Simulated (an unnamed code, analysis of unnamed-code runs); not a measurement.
# An added hole started on O in MnSO4 (Cmcm)

Question: does an added hole stay on the O atom where it is started in MnSO4 (Cmcm), and if so, how high is the barrier for a hop to another O site nearby? Model: a cell of 48 host atoms.

Method: plane-wave PAW DFT, PBEsol+U; relaxation of all atoms of a supercell at fixed charge in a uniform background; PAW set soft_1, in the unnamed code.

## 1. Set-up

The cell holds 48 atoms: 8 Mn, 8 S and 32 O. Cell: a = 10.622 Å, b = 8.647 Å, c = 9.686 Å, α = 70.6°, β = 50.1°, γ = 59.3°. It derives from MnSO4 (space group Cmcm). Nearest the centre at fractional (0.750, 0.250, 0.500): O47 at 1.41 Å, O40 at 1.41 Å, S15 at 2.32 Å, S12 at 2.32 Å, Mn4 at 2.42 Å, Mn2 at 2.42 Å, O31 at 2.42 Å, O28 at 2.42 Å.

Hubbard terms: Mn d 4.5 eV, O p 5.0 eV. They were chosen, not fitted, to curb self-interaction in the shells named, the trial site's among them. The two sites are O40 and O47. The cell's shortest repeat is 8.6 Å. The host's moments were started antiferromagnetic in the unit cell, high spin.

## 2. The cell without the carrier

The neutral cell is relaxed first, from small random displacements, so that bond lengths and moments with the carrier can be set beside those of a relaxed cell without it.

Input file neutral.relax/input.yaml:

```yaml
crystal:
  lattice:
    - [0.0, 8.12012319, 6.84789516]
    - [5.27984312, -1.4e-07, 6.84789533]
    - [5.27984312, 8.12012333, -1.7e-07]
  atoms:
    - { symbol: Mn, position: [0.0, 0.0, 0.0], spin: 5.0 }
    - { symbol: Mn, position: [0.0, 0.0, 0.5], spin: 5.0 }
    - { symbol: Mn, position: [0.5, 0.5, 0.0], spin: 5.0 }
    - { symbol: Mn, position: [0.5, 0.5, 0.5], spin: 5.0 }
    - { symbol: Mn, position: [0.25, 0.25, 0.25], spin: -5.0 }
    - { symbol: Mn, position: [0.25, 0.25, 0.75], spin: -5.0 }
    - { symbol: Mn, position: [0.75, 0.75, 0.25], spin: -5.0 }
    - { symbol: Mn, position: [0.75, 0.75, 0.75], spin: -5.0 }
    - { symbol: S, position: [0.05112, 0.69888, 0.30112] }
    - { symbol: S, position: [0.05112, 0.69888, 0.80112] }
    - { symbol: S, position: [0.55112, 0.19888, 0.30112] }
    - { symbol: S, position: [0.55112, 0.19888, 0.80112] }
    - { symbol: S, position: [0.44888, 0.80112, 0.19888] }
    - { symbol: S, position: [0.44888, 0.80112, 0.69888] }
    - { symbol: S, position: [0.94888, 0.30112, 0.19888] }
    - { symbol: S, position: [0.94888, 0.30112, 0.69888] }
    - { symbol: O, position: [0.010201, 0.239799, 0.028663] }
    - { symbol: O, position: [0.010201, 0.239799, 0.528663] }
    - { symbol: O, position: [0.510201, 0.739799, 0.028663] }
    - { symbol: O, position: [0.510201, 0.739799, 0.528663] }
    - { symbol: O, position: [0.489799, 0.260201, 0.471337] }
    - { symbol: O, position: [0.489799, 0.260201, 0.971337] }
    - { symbol: O, position: [0.989799, 0.760201, 0.471337] }
    - { symbol: O, position: [0.989799, 0.760201, 0.971337] }
    - { symbol: O, position: [0.221337, 0.528663, 0.239799] }
    - { symbol: O, position: [0.221337, 0.528663, 0.739799] }
    - { symbol: O, position: [0.721337, 0.028663, 0.239799] }
    - { symbol: O, position: [0.721337, 0.028663, 0.739799] }
    - { symbol: O, position: [0.278663, 0.971337, 0.260201] }
    - { symbol: O, position: [0.278663, 0.971337, 0.760201] }
    - { symbol: O, position: [0.778663, 0.471337, 0.260201] }
    - { symbol: O, position: [0.778663, 0.471337, 0.760201] }
    - { symbol: O, position: [0.088123, 0.341673, 0.158327] }
    - { symbol: O, position: [0.088123, 0.341673, 0.658327] }
    - { symbol: O, position: [0.588123, 0.841673, 0.158327] }
    - { symbol: O, position: [0.588123, 0.841673, 0.658327] }
    - { symbol: O, position: [0.091673, 0.838123, 0.161877] }
    - { symbol: O, position: [0.091673, 0.838123, 0.661877] }
    - { symbol: O, position: [0.591673, 0.338123, 0.161877] }
    - { symbol: O, position: [0.591673, 0.338123, 0.661877] }
    - { symbol: O, position: [0.411877, 0.158327, 0.341673] }
    - { symbol: O, position: [0.411877, 0.158327, 0.841673] }
    - { symbol: O, position: [0.911877, 0.658327, 0.341673] }
    - { symbol: O, position: [0.911877, 0.658327, 0.841673] }
    - { symbol: O, position: [0.408327, 0.661877, 0.338123] }
    - { symbol: O, position: [0.408327, 0.661877, 0.838123] }
    - { symbol: O, position: [0.908327, 0.161877, 0.338123] }
    - { symbol: O, position: [0.908327, 0.161877, 0.838123] }
basis:
  ecutwfc: 420
  xc_grid: 2
hamiltonian:
  xc: pbesol
  hubbard:
    sites: [{ species: Mn, l: d, u_eff: 4.5 }, { species: O, l: p, u_eff: 5.0 }]
    projectors: ortho-atomic
  pseudopotentials: { kind: paw, paw: { folder: soft_1 }, xc_functional: pbe }
kpoints:
  mp_grid: { grid: [1, 1, 1] }
magnetization:
  spin_polarized: true
  initial_magnetization: 0
  spin_locking: { lock_magnetization: hard }
scf:
  occupations: { method: fermi_dirac, width: 0.01 }
  max_iter: 120
  lower_state_search: "off"
output:
  forces: true
relax:
  f_tol: 0.02
  max_steps: 70
  random_displacement: { amplitude: 0.04, seed: 8580 }
checkpoint:
  write: "../neutral.relax.run"
  compress: false
  write_wavefunctions: true
  write_every: 100000
```

Launch:

```bash
dft run input.yaml --threads 4 --pin off --max-ram 9420MiB --backend cpu --events-out ev --progress --plain --runs-dir out
```

Numbers of over 12 decimals in the logs are rounded to 6 here.

The program printed:

```text
[... repeated set-up lines and file paths are left out, and long positions are rounded to six places ...]
Engine: dft, aarch64-unknown-linux-gnu
Pseudopotentials: kind: paw
Pseudopotential: Mn, paw, valence charge 15, recommended cutoff 420 eV (normal), soft_1/Mn.paw
Pseudopotential: S, paw, valence charge 6, recommended cutoff 420 eV (normal), soft_1/S.paw
Pseudopotential: O, paw, valence charge 6, recommended cutoff 420 eV (normal), soft_1/O.paw
Functional definition: PBEsol
  exchange = pbesol_x
  correlation = pbesol_c
Crystal: 48 atoms, lattice volume = 587.179 Å³
Basis set: ecut = 420 eV, 11465 PW (Γ), exchange–correlation on 144×120×144 points (8 copies of the dense FFT grid, shifted against one another)
Bands: 228, of which v1, the nominal top of the filled ones, is band 180 counted from 1 (179 counted from 0)
Symmetry: 1 space group operations
k-points: 1
Non-local potential: Mn, projectors of the file, l = 0: 3, l = 1: 2, l = 2: 3, l = 3: 1
Non-local potential: S, projectors of the file, l = 0: 2, l = 1: 2, l = 2: 1
Non-local potential: O, projectors of the file, l = 0: 2, l = 1: 2, l = 2: 1
PAW form: soft (Blöchl's): semilocal exchange-correlation on the pseudo side does not see the compensation charge
PAW frozen core: Mn, regenerated for the run's functional, and the local potential with it (the file was generated under x = pbe(κ = 0.804, μ = 0.219515), c = pbe(β = 0.066725))
PAW frozen core: S, regenerated for the run's functional, and the local potential with it (the file was generated under x = pbe(κ = 0.804, μ = 0.219515), c = pbe(β = 0.066725))
[...]
atom  21  O     -0.00334341    -0.00030453     0.00087964
  [... 6 atoms left out ...]
  atom  28  O      0.00187483    -0.00010418    -0.00073585
  [... 2 atoms left out ...]
  atom  31  O     -0.00366067     0.00011304     0.00044937
  [... 8 atoms left out ...]
  atom  40  O      0.00032715    -0.00195926     0.00000154
  [... 6 atoms left out ...]
  atom  47  O     -0.00160548     0.00529400    -0.00123454
  [... 1 atom left out ...]
  max |Σ_I F_I| component: 4.58e-5 eV/Å
--- Band table (eV) ---
  k-point 0 ↑: bands = ["-74.6934", "-74.6933", "-74.6931", "-74.6929", [... 220 left out ...] "13.7803", "13.9361", "13.9365", "14.0509"]
  k-point 0 ↓: bands = ["-74.6933", "-74.6932", "-74.6930", "-74.6928", [... 220 left out ...] "13.7803", "13.9360", "13.9364", "14.0511"]
Occupation matrices written to <dir>
--- Relaxed structure (5 steps of the walk, 5 accepted, 0 SCFs on fresh bases) ---
  F+E_penalty+E_count = -55902.36805761 eV   max|allowed force component| = 6.545e-3 eV/Å
  atoms:
    - { symbol: Mn, position: [0.000129, -0.000307, -0.000205] }
    - { symbol: Mn, position: [0.000103, -0.000341, 0.499699] }
    [... 1 atom left out ...]
    - { symbol: Mn, position: [0.500032, 0.499739, 0.499777] }
[...]
- { symbol: S, position: [0.550228, 0.199497, 0.799896] }
[...]
- { symbol: S, position: [0.949839, 0.299884, 0.199669] }
[...]
- { symbol: O, position: [0.011449, 0.238318, 0.532114] }
[...]
- { symbol: O, position: [0.488711, 0.261059, 0.467374] }
    [... 6 atoms left out ...]
    - { symbol: O, position: [0.717686, 0.032056, 0.738347] }
    [... 2 atoms left out ...]
    - { symbol: O, position: [0.782407, 0.467360, 0.261145] }
    [... 8 atoms left out ...]
    - { symbol: O, position: [0.588109, 0.337427, 0.662041] }
    [... 6 atoms left out ...]
    - { symbol: O, position: [0.911838, 0.162009, 0.337558] }
    [... 1 atom left out ...]
[key lines of the parts left out:]
SCF converged after 8 iterations
Magnetization: 0.0000 μB (180.0000 up, 180.0000 down)
Free energy (F): -55902.368058 eV
Fermi energy:    7.025638 (↑ 7.025614, ↓ 7.025661) eV
```

Wall time 71 s (4 threads of Arm Neoverse V2, shared host); peak memory 1.2 GiB; 2.7 min of CPU time.

The largest displacement from an ideal site is 0.042 Å.

(Continued in part 2 of 2.)

[Logs are printed without paths, hosts, clocks, repeated set-up lines and the standing remarks that a program may print on its own settings, such as how far it seeks lower states.]

[Hosts, paths, dates, database ids (printed as entryN), source tags and the programs' standing remarks are cut or masked in the printed files.]
